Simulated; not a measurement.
## Cost against accuracy in the optics of ZnF2 (model structure)

How far do the settings move the optical read-outs of ZnF2 (model structure)? The cell was made here by substitution or stacking, whether or not such a phase is known.

Calculated with an electronic-structure code; DFT, PBE, plane-wave PAW, default files, scalar-relativistic, independent-particle optical response without local fields.

## Step 1: Set-up

The cell holds 3 atoms: 1 Zn and 2 F. Its edges and angles: a = 2.781 Å, b = 2.781 Å, c = 27.809 Å, α = 90.0°, β = 90.0°, γ = 90.0°. All Cl replaced by F in a single layer of ZnCl2. Vacuum lies along c. The height across the vacuum is the one that the program set for its solve, not the one typed.

## Step 2: Relaxation

The structure was built or cut out here, so it is relaxed before any spectrum is computed.

This step: DFT, PBE, plane-wave PAW, default files, scalar-relativistic, relaxation.

input.yaml reads:

```yaml
crystal:
  lattice:
    - [2.78067485, 0.0, 0.0]
    - [0.0, 2.78067485, 0.0]
    - [0.0, 0.0, 18.6675]
  atoms:
    - { symbol: Zn, position: [0.0, 0.0, 0.5] }
    - { symbol: F, position: [0.5, 0.0, 0.55369536] }
    - { symbol: F, position: [0.0, 0.5, 0.44630464] }
  periodic: [true, true, false]
kpoints:
  mp_grid: { grid: [8, 8, 1] }
scf:
  occupations: { method: fermi_dirac, width: 0.05 }
hamiltonian:
  xc: pbe
  pseudopotentials: { kind: paw }
output:
  forces: true
  stress: true
relax:
  f_tol: 0.02
  max_steps: 50
  cell: {}
```

Command:

```bash
$ dft run input.yaml --threads 4 --pin off --max-ram 8192MiB --backend cpu --events-out ev --progress --plain --runs-dir out
```

Numbers of over 12 decimals in the logs are rounded to 6 here.

What it wrote:

```text
[...]
--- Relaxed structure (12 steps of the walk, 12 accepted, 4 SCFs on fresh bases) ---
  F+E_penalty+E_count = -4936.71081003 eV   max|allowed force component| = 6.079e-4 eV/Å   (the final SCF, on the basis selected at the relaxed cell)
  cell:  # Å, volume = 322.5915 Å³
    - [3.405888, 0, 0]
    - [0, 3.405888, 0.0]
    - [0, 0.0, 27.809433]
  atoms:
    - { symbol: Zn, position: [0, 0, 0.335633] }
    - { symbol: F, position: [0.5, 0, 0.368630] }
    - { symbol: F, position: [0, 0.5, 0.302635] }
[key lines of the parts left out:]
SCF converged after 6 iterations
Free energy (F): -4936.710810 eV
Fermi energy:    -6.435438 eV
P = ½ c Tr σ = 0.0136 N/m
```

Wall time 19 s (4 threads of AMD EPYC 7B13 (Zen 3), shared host); peak memory 0.59 GiB; 69 s of CPU time.

With the open boundary the program solves in a cell lengthened to 27.8 Å along the normal; volumes below are of that cell.

The steps of the relaxation:

```tsv
step	energy less that of the first step (eV)	largest force component (eV/Å)	volume (Å³)
1	0.0000	5.2939	215.03
2	-1.2569	2.5286	236.50
3	-1.7670	0.7668	259.00
4	-1.8178	0.2054	268.08
5	-1.8216	0.0745	267.87
6	-1.8237	0.0034	266.30
7*	-1.9968	0.0365	266.30
8	-2.0763	0.0454	283.82
9	-2.0896	0.0755	308.42
10	-2.0944	0.0178	305.87
11*	-2.1604	0.0014	305.87
12	-2.1652	0.0001	315.08
13	-2.1627	0.0036	320.70
14*	-2.1745	0.0006	320.70
15	-2.1736	0.0009	322.59
16*	-2.1747	0.0006	322.59
```

Relaxation steps marked * repeat the geometry before them on a plane-wave basis chosen anew for their cell, so energy and pressure can jump there.

The run keeps the 8 symmetry operations that it works with, so distortions that break them were not tested.

```tsv
cell as run	before	after	change
a (Å)	2.781	3.406	+22.5 %
b (Å)	2.781	3.406	+22.5 %
```

The atoms that moved most (Å, along periodic axes as changes of fractional coordinates times the final cell, across vacuum about the mean position):

```tsv
atom	dx	dy	dz	length
F3	0.000	0.000	0.085	0.085
F2	0.000	0.000	-0.085	0.085
```

The relaxed structure:

```xyz
3
Lattice="3.4059 0.0000 0.0000 0.0000 3.4059 0.0000 0.0000 0.0000 27.8094" Properties=species:S:1:pos:R:3
Zn    0.0000    0.0000    9.3337
F     1.7029    0.0000   10.2514
F     0.0000    1.7029    8.4161
```

The relaxation ends with a largest force component of 6.1e-4 eV/Å.

## Step 3: Spectrum

The spectrum is a sum over vertical transitions between filled and empty bands at the fixed density, so many empty bands are needed.

This step: DFT, PBE, plane-wave PAW, default files, scalar-relativistic, independent-particle optical response without local fields.

input.yaml reads:

```yaml
crystal:
  lattice:
    - [3.4058883835, 0.0, 0.0]
    - [0.0, 3.4058883835, 0.0]
    - [0.0, 0.0, 16.84]
  atoms:
    - { symbol: Zn, position: [0.0, 0.0, 0.5] }
    - { symbol: F, position: [0.5, 0.0, 0.5544917512] }
    - { symbol: F, position: [0.0, 0.5, 0.4455082488] }
kpoints:
  mp_grid: { grid: [7, 7, 1] }
scf:
  occupations: { method: fixed }
hamiltonian:
  xc: pbe
  pseudopotentials: { kind: paw }
output:
  optics:
    e_range: [0, 15]
    de: 0.05
    sigma: 0.1
    nscf_kmesh: { grid: [18, 18, 1] }
    bands: { spectra_wanted_up_to: 15 }
```

What it wrote:

```text
[...]
Crystal: 3 atoms, lattice volume = 195.345 Å³
Basis set: ecut = 420 eV, 3829 PW (Γ)
Bands: 17, of which v1, the nominal top of the filled ones, is band 13 counted from 1 (12 counted from 0)
[...]
k-points: 10 of 49
[...]
SCF 1 converged in 9 iterations: F = -4936.710861 eV  dr2 = 3.66e-12
[...]
SCF converged after 9 iterations
Free energy (F): -4936.710861 eV
[...]
Fermi energy:    -6.576139 eV
[...]
(head of the table of spectra)
# eps_inf(xx yy zz) = 1.319388 1.319388 1.272673
# eps_inf_bands = all
# eps_inf_summed_bands(xx yy zz) = 1.263665 1.263665 1.216087
# eps_inf_completed(xx yy zz) = 1.319388 1.319388 1.272673
# k_sum = mesh_cells
# eps2_relative_error = 0.0006
# eps_inf_relative_error = 0.0058
# f_sum_n_eff(xx yy zz) = 5.547110 5.547110 5.393954 of n_electrons = 26.000000
# f_sum_n_eff_momentum_only(xx yy zz) = 4.922417 4.922417 4.688196
# n_bands = 38
# n_bands_set_by = photon_energy
# valid_up_to_ev = 19.080822
# evaluated_top_ev = 44.300000
# all_electron_strengths = true
# band_completion = completed
# lanczos_steps = 9
# wanted_up_to_ev = 15.000000
# change_inside_cells = 0.0003 (estimated)
```

Wall time 18 s (4 threads); peak memory 0.96 GiB.

This step gave:

* static polarisability along x: 0.4280 Å
* onset (0.5 % absorbance, or the direct gap if higher): 4.605 eV
* strongest absorbance peak: 11.03 eV
* peak absorbance: 4.645 %
* least direct gap on the mesh: 4.562 eV
* bands summed: 38
* spectra valid up to: 19.08 eV
* program's estimate of the k-sum error in Im epsilon: 0.06 %
* electrons in the f-sum: 5.547

The absorbance of the free sheet, E ∥ x or y has structure finer than the step of the table below, so its rows give means over 0.5 eV, whole bins alone (the curve runs from 0 to 15 eV). Peaks (eV: height): 7.90: 1.85, 11.05: 4.63, 14.40: 4.31.

The absorbance of the free sheet, E ∥ x or y by photon energy; means over each step:

```tsv
photon energy (eV)	absorbance of the free sheet, E ∥ x or y (%)
4.0	0
4.5	0.331
5.0	1.24
5.5	1.07
6.0	0.955
6.5	0.904
7.0	0.919
7.5	1.14
8.0	1.57
8.5	1.23
9.0	2.51
9.5	3.07
10.0	2.90
10.5	3.05
11.0	4.04
11.5	3.79
12.0	3.23
12.5	2.99
13.0	2.94
13.5	3.09
14.0	3.32
14.5	3.89
```

## Step 4: Sum at the mesh points, 17×17×1

Without k·p interpolation the sum runs over the mesh points alone, as most programs do it; it is cheaper and noisier.

Edit input.yaml of step 3 so:

```diff
@@ -21,3 +21,4 @@
     sigma: 0.1
-    nscf_kmesh: { grid: [18, 18, 1] }
+    nscf_kmesh: { grid: [17, 17, 1] }
+    kdotp_interpolation: "off"
     bands: { spectra_wanted_up_to: 15 }
```

What it wrote:

```text
[...]
Crystal: 3 atoms, lattice volume = 195.345 Å³
Basis set: ecut = 420 eV, 3829 PW (Γ)
Bands: 17, of which v1, the nominal top of the filled ones, is band 13 counted from 1 (12 counted from 0)
[...]
k-points: 10 of 49
[...]
SCF 1 converged in 9 iterations: F = -4936.710861 eV  dr2 = 3.66e-12
[...]
SCF converged after 9 iterations
Free energy (F): -4936.710861 eV
[...]
Fermi energy:    -6.576139 eV
[...]
(head of the table of spectra)
# eps_inf(xx yy zz) = 1.319353 1.319353 1.272633
# eps_inf_bands = all
# eps_inf_summed_bands(xx yy zz) = 1.263643 1.263643 1.216061
# eps_inf_completed(xx yy zz) = 1.319353 1.319353 1.272633
# k_sum = mesh_points (output.optics.kdotp_interpolation: off)
# eps_inf_relative_error = 0.0018
# f_sum_n_eff(xx yy zz) = 5.545732 5.545732 5.391970 of n_electrons = 26.000000
# f_sum_n_eff_momentum_only(xx yy zz) = 4.921909 4.921909 4.687060
# n_bands = 38
# n_bands_set_by = photon_energy
# valid_up_to_ev = 19.265916
# evaluated_top_ev = 44.300000
# all_electron_strengths = true
# band_completion = completed
# lanczos_steps = 9
# wanted_up_to_ev = 15.000000
```

Elapsed: 9.9 s, on 4 threads; peak memory 0.72 GiB.

Read-outs, printed or worked out from the files:

| Quantity | Value |
| --- | --- |
| spectra valid up to | 19.27 eV |
| electrons in the f-sum | 5.546 |

The sum runs over mesh points 0.11 Å⁻¹ apart with no interpolation, so peaks are partly noise of the mesh and static values carry its error.

The absorbance of the free sheet has structure finer than the step of the table below, so its rows give means over 0.5 eV, whole bins alone (the curve runs from 0 to 15 eV). Peaks (eV: height): base run 7.90: 1.85, 11.05: 4.63, 14.40: 4.31; sum at the mesh points, 17×17×1 10.70: 4.03, 11.10: 4.72, 11.60: 3.96, 12.25: 3.51, 12.65: 3.54, 13.75: 3.72, 14.40: 4.54.

The runs together. Table of absorbance of the free sheet by photon energy; means over each step:

```tsv
photon energy (eV)	base run (%)	sum at the mesh points, 17×17×1 (%)
4.0	0	0
4.5	0.331	0.325
5.0	1.24	1.23
5.5	1.07	1.10
6.0	0.955	0.955
6.5	0.904	0.874
7.0	0.919	0.900
7.5	1.14	1.16
8.0	1.57	1.55
8.5	1.23	1.23
9.0	2.51	2.52
9.5	3.07	3.04
10.0	2.90	2.91
10.5	3.05	3.14
11.0	4.04	4.03
11.5	3.79	3.73
12.0	3.23	3.25
12.5	2.99	3.03
13.0	2.94	2.89
13.5	3.09	3.09
14.0	3.32	3.28
14.5	3.89	3.96
```

The static polarisability stays at 0.428 Å and the least direct gap stays at 4.56 eV, in 56 % of the base run's time.

## Step 5: Norm-conserving files

Norm-conserving potentials need a higher cutoff and treat the core region otherwise than PAW, so they check the potentials.

This step: DFT, PBE, plane waves, norm-conserving files, scalar-relativistic, independent-particle optical response without local fields.

input.yaml, the sections that differ from step 4:

```yaml
hamiltonian:
  xc: pbe
  pseudopotentials: { kind: nc }
output:
  optics:
    e_range: [0, 15]
    de: 0.05
    sigma: 0.1
    nscf_kmesh: { grid: [18, 18, 1] }
    bands: { spectra_wanted_up_to: 15 }
# crystal, kpoints, scf: as in step 4
```

What it wrote:

```text
[...]
Crystal: 3 atoms, lattice volume = 195.345 Å³
Basis set: ecut = 1320 eV, 21231 PW (Γ)
Bands: 21, of which v1, the nominal top of the filled ones, is band 17 counted from 1 (16 counted from 0)
[...]
k-points: 10 of 49
[...]
SCF 1 converged in 8 iterations: F = -7055.685786 eV  dr2 = 8.34e-9
[...]
SCF converged after 8 iterations
Free energy (F): -7055.685786 eV
[...]
Fermi energy:    -6.337849 eV
[...]
(head of the table of spectra)
# eps_inf(xx yy zz) = 1.321338 1.321338 1.275549
# eps_inf_bands = all
# eps_inf_summed_bands(xx yy zz) = 1.263127 1.263127 1.216545
# eps_inf_completed(xx yy zz) = 1.321338 1.321338 1.275549
# k_sum = mesh_cells
# eps2_relative_error = 0.0005
# eps_inf_relative_error = 0.0053
# f_sum_n_eff(xx yy zz) = 5.898494 5.898494 5.694500 of n_electrons = 34.000000
# f_sum_n_eff_momentum_only(xx yy zz) = 8.686576 8.686576 8.497252
# n_bands = 42
# n_bands_set_by = photon_energy
# valid_up_to_ev = 19.179115
# evaluated_top_ev = 145.900000
# band_completion = completed
# lanczos_steps = 17
# wanted_up_to_ev = 15.000000
# change_inside_cells = 0.0003 (estimated)
```

The job ended after 1.9 min (4 threads; peak memory 3.4 GiB).

Numbers from this step:

* static polarisability along x: 0.4306 Å
* onset (0.5 % absorbance, or the direct gap if higher): 4.642 eV
* strongest absorbance peak: 11.10 eV
* peak absorbance: 4.787 %
* least direct gap on the mesh: 4.617 eV
* bands summed: 42
* spectra valid up to: 19.18 eV
* program's estimate of the k-sum error in Im epsilon: 0.05 %
* electrons in the f-sum: 5.898

The absorbance of the free sheet has structure finer than the step of the table below, so its rows give means over 0.5 eV, whole bins alone (the curve runs from 0 to 15 eV). Peaks (eV: height): base run 7.90: 1.85, 11.05: 4.63, 14.40: 4.31; norm-conserving files 7.95: 1.87, 11.10: 4.79, 11.75: 4.25.

The runs together. Table of absorbance of the free sheet by photon energy; means over each step:

```tsv
photon energy (eV)	base run (%)	norm-conserving files (%)
4.0	0	0
4.5	0.331	0.240
5.0	1.24	1.26
5.5	1.07	1.10
6.0	0.955	0.975
6.5	0.904	0.924
7.0	0.919	0.931
7.5	1.14	1.09
8.0	1.57	1.62
8.5	1.23	1.22
9.0	2.51	2.38
9.5	3.07	3.03
10.0	2.90	2.90
10.5	3.05	3.01
11.0	4.04	4.05
11.5	3.79	3.75
12.0	3.23	3.38
12.5	2.99	2.95
13.0	2.94	2.96
13.5	3.09	3.12
14.0	3.32	3.36
14.5	3.89	3.85
```

The static polarisability goes from 0.428 to 0.431 Å, the least direct gap goes from 4.56 to 4.62 eV, the onset goes from 4.60 to 4.64 eV and the strongest peak goes from 11.0 to 11.1 eV, at 6.5 times the base run's time.

## Step 6: Cost and result

Times are for 4 threads of AMD EPYC 7B13 (Zen 3), shared host. The runs compared:

```tsv
no.	run	static polarisability along x (Å)	least direct gap on the mesh (eV)	time	memory (GiB)
1	spectrum	0.4280	4.562	18 s	0.96
2	sum at the mesh points, 17×17×1 (k not converged)	0.4280	4.562	9.9 s	0.72
3	norm-conserving files	0.4306	4.617	1.9 min	3.4
```

## Step 7: Outcome

```
static polarisability along x                         : 0.428 Å
onset (0.5 % absorbance, or the direct gap if higher) : 4.60 eV
strongest absorbance peak                             : 11.0 eV
peak absorbance                                       : 4.65 %
```

In words: The static polarisability changes by under 1 % in “norm-conserving files” and “sum at the mesh points, 17×17×1”. In the base run the highest peak of the absorbance is 4.6 % of normally incident light, at 11.03 eV (E ∥ x, up to 15 eV). Excitons and phonon-assisted transitions are missing, and so are local fields; PBE gaps are as a rule too small, which pulls the onset down and the polarisability up. In the base run ε includes the program's bounded estimate of what the bands above those summed add. In the base run the cell is 16.8 Å high, and the in-plane polarisability is (ε − 1) times that height over 4π; a run in another cell uses its own height.

[Logs are printed without paths, hosts, clocks, repeated set-up lines and the standing remarks that a program may print on its own settings, such as how far it seeks lower states.]

[Hosts, paths, dates, database ids (printed as entryN), source tags and the programs' standing remarks are cut or masked in the printed files.]
